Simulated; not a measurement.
# H_i (bond centre, by F) (+1) in a 54-atom cell of LiF (Fm-3m)

One charge state (+1) of a hydrogen interstitial in LiF (Fm-3m), run in a cell of 54 host atoms with 1 H put in.

Program: an electronic-structure code. Level of theory: plane-wave PAW DFT, PBEsol; relaxation and single points of a defect supercell at fixed charge in a uniform background. Results are calculated unless marked as measured.

## (1) The starting structure

The cell holds 55 atoms: 27 Li, 27 F and 1 H. Its edges and angles: a = 8.499 Å, b = 8.499 Å, c = 8.499 Å, α = 60.0°, β = 60.0°, γ = 60.0°. It derives from LiF (space group Fm-3m). Nearest the centre at fractional (0.417, 0.583, 0.583): H55 at 0.00 Å, F28 at 1.00 Å, Li35 at 1.00 Å, Li29 at 2.24 Å, Li33 at 2.24 Å, Li47 at 2.24 Å, Li51 at 2.24 Å, F16 at 2.24 Å. The cell carries charge +1.

Screening for the image-charge correction: ε∞ = 2.09, ε0 = 9.46, from a response run on this crystal (DFPT, PBEsol) at that run's own cell.

The cell's shortest repeat is 8.5 Å.

## (2) Geometry, PBEsol

Each atom starts 0.05 Å or so off its site in a random direction: a symmetric start keeps its symmetry, and would miss off-centre moves and Jahn–Teller distortions. Forces are taken at one point at (¼, ¼, ¼). The cell holds 1 electron fewer than the neutral one, with a uniform background that keeps it neutral on the whole.

Contents of qp1.relax/input.yaml:

```yaml
crystal:
  lattice:
    - [0.0, 6.00988155, 6.00988155]
    - [6.00988155, 0.0, 6.00988155]
    - [6.00988155, 6.00988155, 0.0]
  atoms:
    - { symbol: Li, position: [0.0, 0.0, 0.0] }
    - { symbol: F, position: [0.16666667, 0.16666667, 0.16666667] }
    - { symbol: Li, position: [0.0, 0.0, 0.33333333] }
    - { symbol: F, position: [0.16666667, 0.16666667, 0.5] }
    - { symbol: Li, position: [0.0, 0.0, 0.66666667] }
    - { symbol: F, position: [0.16666667, 0.16666667, 0.83333333] }
    - { symbol: Li, position: [0.0, 0.33333333, 0.0] }
    - { symbol: F, position: [0.16666667, 0.5, 0.16666667] }
    - { symbol: Li, position: [0.0, 0.33333333, 0.33333333] }
    - { symbol: F, position: [0.16666667, 0.5, 0.5] }
    - { symbol: Li, position: [0.0, 0.33333333, 0.66666667] }
    - { symbol: F, position: [0.16666667, 0.5, 0.83333333] }
    - { symbol: Li, position: [0.0, 0.66666667, 0.0] }
    - { symbol: F, position: [0.16666667, 0.83333333, 0.16666667] }
    - { symbol: Li, position: [0.0, 0.66666667, 0.33333333] }
    - { symbol: F, position: [0.16666667, 0.83333333, 0.5] }
    - { symbol: Li, position: [0.0, 0.66666667, 0.66666667] }
    - { symbol: F, position: [0.16666667, 0.83333333, 0.83333333] }
    - { symbol: Li, position: [0.33333333, 0.0, 0.0] }
    - { symbol: F, position: [0.5, 0.16666667, 0.16666667] }
    - { symbol: Li, position: [0.33333333, 0.0, 0.33333333] }
    - { symbol: F, position: [0.5, 0.16666667, 0.5] }
    - { symbol: Li, position: [0.33333333, 0.0, 0.66666667] }
    - { symbol: F, position: [0.5, 0.16666667, 0.83333333] }
    - { symbol: Li, position: [0.33333333, 0.33333333, 0.0] }
    - { symbol: F, position: [0.5, 0.5, 0.16666667] }
    - { symbol: Li, position: [0.33333333, 0.33333333, 0.33333333] }
    - { symbol: F, position: [0.5, 0.5, 0.5] }
    - { symbol: Li, position: [0.33333333, 0.33333333, 0.66666667] }
    - { symbol: F, position: [0.5, 0.5, 0.83333333] }
    - { symbol: Li, position: [0.33333333, 0.66666667, 0.0] }
    - { symbol: F, position: [0.5, 0.83333333, 0.16666667] }
    - { symbol: Li, position: [0.33333333, 0.66666667, 0.33333333] }
    - { symbol: F, position: [0.5, 0.83333333, 0.5] }
    - { symbol: Li, position: [0.33333333, 0.66666667, 0.66666667] }
    - { symbol: F, position: [0.5, 0.83333333, 0.83333333] }
    - { symbol: Li, position: [0.66666667, 0.0, 0.0] }
    - { symbol: F, position: [0.83333333, 0.16666667, 0.16666667] }
    - { symbol: Li, position: [0.66666667, 0.0, 0.33333333] }
    - { symbol: F, position: [0.83333333, 0.16666667, 0.5] }
    - { symbol: Li, position: [0.66666667, 0.0, 0.66666667] }
    - { symbol: F, position: [0.83333333, 0.16666667, 0.83333333] }
    - { symbol: Li, position: [0.66666667, 0.33333333, 0.0] }
    - { symbol: F, position: [0.83333333, 0.5, 0.16666667] }
    - { symbol: Li, position: [0.66666667, 0.33333333, 0.33333333] }
    - { symbol: F, position: [0.83333333, 0.5, 0.5] }
    - { symbol: Li, position: [0.66666667, 0.33333333, 0.66666667] }
    - { symbol: F, position: [0.83333333, 0.5, 0.83333333] }
    - { symbol: Li, position: [0.66666667, 0.66666667, 0.0] }
    - { symbol: F, position: [0.83333333, 0.83333333, 0.16666667] }
    - { symbol: Li, position: [0.66666667, 0.66666667, 0.33333333] }
    - { symbol: F, position: [0.83333333, 0.83333333, 0.5] }
    - { symbol: Li, position: [0.66666667, 0.66666667, 0.66666667] }
    - { symbol: F, position: [0.83333333, 0.83333333, 0.83333333] }
    - { symbol: H, position: [0.416667, 0.583333, 0.583333] }
  host:
    repeats: [3, 3, 3]
    atoms:
      - { symbol: Li, position: [0.0, 0.0, 0.0] }
      - { symbol: F, position: [0.5, 0.5, 0.5] }
total_charge: 1
basis:
  ecutwfc: 420
  xc_grid: 2
hamiltonian:
  xc: pbesol
  pseudopotentials: { kind: paw, paw: { folder: soft_1 }, xc_functional: pbe }
kpoints:
  mp_grid: { grid: [1, 1, 1], shift: [0.25, 0.25, 0.25] }
scf:
  occupations: { method: fixed }
  max_iter: 80
output:
  forces: true
  charged_corrections:
    epsilon: 2.09
    static_epsilon: 9.46
    defect_position: [0.416667, 0.583333, 0.583333]
relax:
  f_tol: 0.02
  max_steps: 80
  random_displacement: { amplitude: 0.05, seed: 4067 }
checkpoint:
  write: "../qp1.relax.run"
  compress: false
  write_wavefunctions: true
  write_every: 100000
```

Run with:

```console
dft run input.yaml --threads 4 --pin off --max-ram 7536MiB --backend cpu --events-out ev --progress --plain --runs-dir out
```

Numbers of over 12 decimals in the logs are rounded to 6 here.

Output:

```text
[... repeated set-up lines and file paths are left out, and long positions are rounded to six places ...]
Engine: dft, aarch64-unknown-linux-gnu
Pseudopotentials: kind: paw
Pseudopotential: Li, paw, valence charge 3, recommended cutoff 420 eV (normal), soft_1/Li.paw
Pseudopotential: F, paw, valence charge 7, recommended cutoff 420 eV (normal), soft_1/F.paw
Pseudopotential: H, paw, valence charge 1, recommended cutoff 420 eV (normal), soft_1/H.paw
Functional definition: PBEsol
  exchange = pbesol_x
  correlation = pbesol_c
Crystal: 55 atoms, lattice volume = 434.138 Å³
Basis set: ecut = 420 eV, 8441 PW (Γ), exchange–correlation on 120×120×120 points (8 copies of the dense FFT grid, shifted against one another)
Bands: 190, of which v1, the nominal top of the filled ones, is band 135 counted from 1 (134 counted from 0)
Symmetry: 1 space group operations
k-points: 1
Non-local potential: Li, projectors of the file, l = 0: 3, l = 1: 2, l = 2: 1
Non-local potential: F, projectors of the file, l = 0: 2, l = 1: 2, l = 2: 1
Non-local potential: H, projectors of the file, l = 0: 2, l = 1: 1
PAW form: soft (Blöchl's): semilocal exchange-correlation on the pseudo side does not see the compensation charge
PAW frozen core: F, regenerated for the run's functional, and the local potential with it (the file was generated under x = pbe(κ = 0.804, μ = 0.219515), c = pbe(β = 0.066725))
PAW one-centre angular grid: Li, 110 points (default); XC on 64 Gauss nodes
PAW one-centre angular grid: F, 110 points (default); XC on 64 Gauss nodes
PAW one-centre angular grid: H, 110 points (default); XC on 64 Gauss nodes
Initial density: superposition of atomic densities (chi_scale 0.1, normalization cell, long waves kept (reshape's long-wave potential 0.06 eV rms))
Initial wavefunctions: pseudopotential atomic-orbital guess
Functional: x = pbesol(κ = 0.804, μ = 0.123457), c = pbesol(β = 0.046)
SCF iter   1: F=—  HF=-27190.099551 eV  |F-HF|=—  |Δ(HF+E_count)|=         —  Δρ=6.37e-2  dr2=1.05e1  ethr=3.10e-3  ⟨swp⟩=4.0  Hψ=572  notcnv=0  defer=52
preconditioner: auto → Resta (q_TF=auto, 2.521 Å⁻¹)  ε∞=2.7  [insulator: Δε(μ)=7.723 eV  Ē_g=19.838 eV  n_scr=112 (ndim 8)  ℏωp=26.2 eV  f_vac=0.000  ε∞_Penn≈2.7]
SCF iter   2: F=—  HF=-27191.443363 eV  |F-HF|=—  |Δ(HF+E_count)|=    1.34e0  Δρ=3.56e-2  dr2=3.33e0  ethr=3.10e-3  ⟨swp⟩=3.0  Hψ=311  notcnv=0  defer=51
SCF iter   3: F=—  HF=-27192.204948 eV  |F-HF|=—  |Δ(HF+E_count)|=   7.62e-1  Δρ=1.68e-2  dr2=7.02e-1  ethr=1.23e-3  ⟨swp⟩=2.0  Hψ=309  notcnv=0  defer=53
SCF iter   4: F=—  HF=-27192.036730 eV  |F-HF|=—  |Δ(HF+E_count)|=   1.68e-1  Δρ=2.24e-3  dr2=1.25e-2  ethr=2.60e-4  ⟨swp⟩=3.0  Hψ=310  notcnv=0  defer=53
SCF iter   5: F=—  HF=-27192.048532 eV  |F-HF|=—  |Δ(HF+E_count)|=   1.18e-2  Δρ=8.50e-4  dr2=1.71e-3  ethr=4.61e-6  ⟨swp⟩=3.0  Hψ=310  notcnv=0  defer=53
SCF iter   6: F=—  HF=-27192.048569 eV  |F-HF|=—  |Δ(HF+E_count)|=   3.62e-5  Δρ=2.19e-4  dr2=1.17e-4  ethr=6.35e-7  ⟨swp⟩=2.0  Hψ=249  notcnv=0  defer=53
SCF iter   7: F=-27192.048595 eV  HF=-27192.048593 eV  |F-HF|=2.61e-6  |Δ(HF+E_count)|=   2.40e-5  Δρ=5.13e-5  dr2=8.57e-6  ethr=3.70e-9  ⟨swp⟩=2.0  Hψ=574  notcnv=0
SCF 1 converged in 7 iterations: F = -27192.048595 eV  dr2 = 8.57e-6
  greatest PAW one-centre occupation: 1.000 electrons in one spin orbital (limit 2), on the Li atom at site 14 (counted from 0), in its partial waves of l = 0
relax step   1: F+E_penalty+E_count = -27192.04859518 eV  Δ(F+E_penalty+E_count) = +0.000e0 eV  max|allowed force component| = 9.193e0 eV/Å  Δτ_max = 0.0000 Å  (7 SCF iters, dr2 threshold 1.00e-5 eV, accepted)
[... the SCF cycles and remarks between the steps are left out from here to the last step ...]
relax step   2: F+E_penalty+E_count = -27193.84610726 eV  Δ(F+E_penalty+E_count) = -1.798e0 eV  max|allowed force component| = 5.835e0 eV/Å  Δτ_max = 0.1566 Å  (5 SCF iters, dr2 threshold 1.00e-4 eV, accepted)
relax step   3: F+E_penalty+E_count = -27194.81041184 eV  Δ(F+E_penalty+E_count) = -9.643e-1 eV  max|allowed force component| = 5.301e0 eV/Å  Δτ_max = 0.2000 Å  (5 SCF iters, dr2 threshold 1.00e-4 eV, accepted)
relax step   4: F+E_penalty+E_count = -27195.39820072 eV  Δ(F+E_penalty+E_count) = -5.878e-1 eV  max|allowed force component| = 3.491e-1 eV/Å  Δτ_max = 0.1965 Å  (5 SCF iters, dr2 threshold 1.00e-4 eV, accepted)
relax step   5: F+E_penalty+E_count = -27195.53263424 eV  Δ(F+E_penalty+E_count) = -1.344e-1 eV  max|allowed force component| = 6.078e-1 eV/Å  Δτ_max = 0.2000 Å  (6 SCF iters, dr2 threshold 7.62e-6 eV, accepted)
relax step   6: F+E_penalty+E_count = -27195.70713676 eV  Δ(F+E_penalty+E_count) = -1.745e-1 eV  max|allowed force component| = 8.665e-1 eV/Å  Δτ_max = 0.1980 Å  (5 SCF iters, dr2 threshold 2.31e-5 eV, accepted)
relax step   7: F+E_penalty+E_count = -27195.96342858 eV  Δ(F+E_penalty+E_count) = -2.563e-1 eV  max|allowed force component| = 5.417e-1 eV/Å  Δτ_max = 0.2000 Å  (6 SCF iters, dr2 threshold 1.00e-4 eV, accepted)
relax step   8: F+E_penalty+E_count = -27196.11855155 eV  Δ(F+E_penalty+E_count) = -1.551e-1 eV  max|allowed force component| = 4.747e-1 eV/Å  Δτ_max = 0.1293 Å  (6 SCF iters, dr2 threshold 1.00e-4 eV, accepted)
relax step   9: F+E_penalty+E_count = -27196.18025013 eV  Δ(F+E_penalty+E_count) = -6.170e-2 eV  max|allowed force component| = 3.549e-2 eV/Å  Δτ_max = 0.1640 Å  (5 SCF iters, dr2 threshold 8.81e-5 eV, accepted)
relax step  10: F+E_penalty+E_count = -27196.18025444 eV  Δ(F+E_penalty+E_count) = -4.302e-6 eV  max|allowed force component| = 3.575e-2 eV/Å  Δτ_max = 0.0000 Å  (4 SCF iters, accepted)
SCF iter   1: F=—  HF=-27196.180340 eV  |F-HF|=—  |Δ(HF+E_count)|=         —  Δρ=2.62e-3  dr2=4.78e-3  ethr=1.76e-5  ⟨swp⟩=5.0  Hψ=357  notcnv=0  defer=53
SCF iter   2: F=—  HF=-27196.180789 eV  |F-HF|=—  |Δ(HF+E_count)|=   4.49e-4  Δρ=1.26e-3  dr2=1.17e-3  ethr=1.77e-6  ⟨swp⟩=2.0  Hψ=308  notcnv=0  defer=53
SCF iter   3: F=—  HF=-27196.181187 eV  |F-HF|=—  |Δ(HF+E_count)|=   3.98e-4  Δρ=3.06e-4  dr2=2.07e-4  ethr=4.35e-7  ⟨swp⟩=2.0  Hψ=240  notcnv=0  defer=48
SCF iter   4: F=—  HF=-27196.181160 eV  |F-HF|=—  |Δ(HF+E_count)|=   2.73e-5  Δρ=6.71e-5  dr2=9.64e-6  ethr=7.67e-8  ⟨swp⟩=3.0  Hψ=240  notcnv=0  defer=46
SCF iter   5: F=—  HF=-27196.181561 eV  |F-HF|=—  |Δ(HF+E_count)|=   4.01e-4  Δρ=1.44e-5  dr2=5.64e-7  ethr=3.57e-9  ⟨swp⟩=2.0  Hψ=278  notcnv=0  defer=46
SCF iter   6: F=—  HF=-27196.181561 eV  |F-HF|=—  |Δ(HF+E_count)|=   1.79e-7  Δρ=9.32e-6  dr2=2.02e-7  ethr=3.70e-11  ⟨swp⟩=4.0  Hψ=544  notcnv=0
SCF iter   7: F=-27196.181561 eV  HF=-27196.181561 eV  |F-HF|=3.24e-10  |Δ(HF+E_count)|=   3.51e-8  Δρ=1.22e-6  dr2=3.80e-9  ethr=3.70e-11  ⟨swp⟩=4.0  Hψ=530  notcnv=0
SCF 11 converged in 7 iterations: F = -27196.181561 eV  dr2 = 3.80e-9
relax step  11: F+E_penalty+E_count = -27196.18156129 eV  Δ(F+E_penalty+E_count) = -1.307e-3 eV  max|allowed force component| = 9.429e-3 eV/Å  Δτ_max = 0.0324 Å  (7 SCF iters, accepted)
NSCF: frozen V_eff on 1 k-points
the band table was solved once a step of the walk had ended and its energy, with any forces and stress, was formed, with the checks that follow a solve (914 applications of the Hamiltonian). They found nothing against the state; [...]
SCF converged after 7 iterations
Free energy (F): -27196.181561 eV
Harris-Foulkes:  -27196.181561 eV  (|F-HF|=3.24e-10)
Internal energy: -27196.181561 eV  (E = F + TS)
E sigma→0 (E₀):  -27196.181561 eV
Fermi energy:    1.061714 eV
--- Per-component energies (eV) ---
  E_band       = -3147.114938
  E_kinetic    = 5830.008563
  E_local      = -17553.731921  (includes V_loc(G=0)·N_el)
  E_nonlocal   = 1840.000937
  E_hartree    = 6073.297782
  E_xc         = -2319.541236
  E_vxc        = -2996.535650  (∫ρ·V_xc dr)
  E_paw        = -5964.643089  (= ΣΔE_a)
  E_vpaw       = -2413.477197  (= ΣTr[D̂ρ^β])
  E_aug_tail   = 0.025831  (compensation charges beyond the density's cutoff)
  E_ewald      = -15102.744381
  E_core_change = 1.145952  (= ΣΔE_core)
  E_smearing   = -0.000000  (= −TS)
  E_closure    = -0.000000  (closes the sum)
  E_deformation_potential = 15.853672  (in the stress; not in F)
  Σ components = -27196.181561   (vs F -27196.181561, Δ=0.00e0)
--- Forces (eV/Å), atoms counted from 1 ---
  atom   1  Li     0.00001387    -0.00005639    -0.00017084
  atom   2  F      0.00020899     0.00020685    -0.00018336
  [... 9 atoms left out ...]
  atom  12  F      0.00130688    -0.00049993    -0.00150167
  [... 3 atoms left out ...]
  atom  16  F      0.00071655    -0.00225222    -0.00016903
  [... 11 atoms left out ...]
  atom  28  F     -0.00021358    -0.00028826    -0.00213664
  atom  29  Li     0.00050818     0.00043749     0.00219823
  [... 3 atoms left out ...]
  atom  33  Li    -0.00033115     0.00008117     0.00001703
  atom  34  F      0.00069133    -0.00012752     0.00165935
  atom  35  Li    -0.00942898     0.00794778    -0.00044857
  [... 11 atoms left out ...]
  atom  47  Li     0.00784554    -0.00890787    -0.00028323
  [... 3 atoms left out ...]
  atom  51  Li     0.00071605     0.00047236    -0.00077826
  [... 3 atoms left out ...]
  atom  55  H      0.00221654     0.00217054     0.00138390
  max |Σ_I F_I| component: 2.22e-5 eV/Å
--- Charged-cell corrections in eV (Makov–Payne, q = +1.000 e, ε = 9.460) ---
  F (periodic)     = -27196.181561  (uncorrected; the corrections below are reported, never added to it)
  E_corr1          = +0.290309  (monopole, q²α_M/2εL)
  F Makov-Payne    = -27195.891252  (F + E_corr1; no measured alignment; for a localised charge, not one spread in a band: unchecked)
  no potential alignment in this run, which stands beside a crystal: run the host's input off dft write-host-input, and read the two finished runs by dft place-levels (neither reads a slab, a wire or a sheet, whose cell leaves a vacuum)
--- Band table (eV) ---
  k-point 0: bands = ["-39.4000", "-39.3947", "-39.1555", "-39.1474", [... 182 left out ...] "18.3342", "18.4449", "18.5087", "18.8966"]
--- Relaxed structure (11 steps of the walk, 11 accepted, 0 SCFs on fresh bases) ---
  F+E_penalty+E_count = -27196.18156129 eV   max|allowed force component| = 9.429e-3 eV/Å
  atoms:
    - { symbol: Li, position: [-0.001208, 0.001258, 8.42545307828057e-5] }
    - { symbol: F, position: [0.166649, 0.169113, 0.162203] }
    [... 9 atoms left out ...]
    - { symbol: F, position: [0.163488, 0.506326, 0.829678] }
    [... 3 atoms left out ...]
    - { symbol: F, position: [0.160704, 0.839404, 0.494496] }
    [... 11 atoms left out ...]
    - { symbol: F, position: [0.498999, 0.501439, 0.528736] }
    - { symbol: Li, position: [0.325842, 0.328308, 0.671408] }
    [... 3 atoms left out ...]
    - { symbol: Li, position: [0.322479, 0.677542, 0.324438] }
    - { symbol: F, position: [0.493717, 0.836603, 0.499593] }
    - { symbol: Li, position: [0.286917, 0.713224, 0.664926] }
    [... 11 atoms left out ...]
    - { symbol: Li, position: [0.710739, 0.289390, 0.664918] }
    [... 3 atoms left out ...]
    - { symbol: Li, position: [0.671679, 0.674125, 0.325726] }
    [... 3 atoms left out ...]
    - { symbol: H, position: [0.498752, 0.501223, 0.663818] }
```

Run time: 37 s. Hardware: 4 threads of Arm Neoverse V1, shared host; peak memory 0.8 GiB.

Relaxation path:

| step | energy less that of the first step (eV) | largest force component (eV/Å) |
| --- | --- | --- |
| 1 | 0.0000 | 9.1929 |
| 2 | -1.7975 | 5.8354 |
| 3 | -2.7618 | 5.3007 |
| 4 | -3.3496 | 0.3491 |
| 5 | -3.4840 | 0.6078 |
| 6 | -3.6585 | 0.8665 |
| 7 | -3.9148 | 0.5417 |
| 8 | -4.0700 | 0.4747 |
| 9 | -4.1317 | 0.0355 |
| 10 | -4.1317 | 0.0357 |
| 11 | -4.1330 | 0.0094 |

The atoms that moved most (Å, from the sites as typed, ahead of the random displacement, the mean shift of all atoms taken out):

| atom | dx | dy | dz | length |
| --- | --- | --- | --- | --- |
| H55 | -0.006 | 0.978 | -0.001 | 0.978 |
| Li35 | 0.274 | -0.289 | 0.000 | 0.398 |
| Li47 | -0.270 | 0.255 | 0.000 | 0.372 |
| F30 | -0.195 | -0.214 | -0.002 | 0.289 |
| F28 | 0.186 | 0.167 | 0.002 | 0.250 |
| Li33 | 0.016 | -0.118 | 0.000 | 0.119 |
| Li31 | 0.103 | -0.033 | 0.000 | 0.108 |
| Li45 | -0.100 | -0.002 | 0.000 | 0.100 |

The largest force component ends at 0.0094 eV/Å, within the tolerance of 0.02 eV/Å. The energy fell by 4.13 eV, counted from the randomly displaced start.

Neighbours of H55 at the end:

| atom | distance (Å) |
| --- | --- |
| F28 | 1.146 |
| F30 | 1.148 |
| Li47 | 1.801 |
| Li35 | 1.801 |
| F12 | 2.455 |
| F24 | 2.456 |
| F34 | 2.456 |
| F46 | 2.457 |
| Li51 | 2.508 |
| Li29 | 2.509 |
| Li25 | 2.514 |
| Li53 | 2.516 |

Among the atoms that came to bonding distance: F30–H55 1.15 Å (from 2.24).

[end of part 1 of 2]

[Logs are printed without paths, hosts, clocks, repeated set-up lines and the standing remarks that a program may print on its own settings, such as how far it seeks lower states.]

[Hosts, paths, dates, database ids (printed as entryN), source tags and the programs' standing remarks are cut or masked in the printed files.]

[A defect's name tells the site on which it was built; relaxed atoms can leave that site.]

[For some hosts the program warned that the k-mesh of the response run may be too coarse for force constants and the static dielectric constant; such warnings are not shown here.]
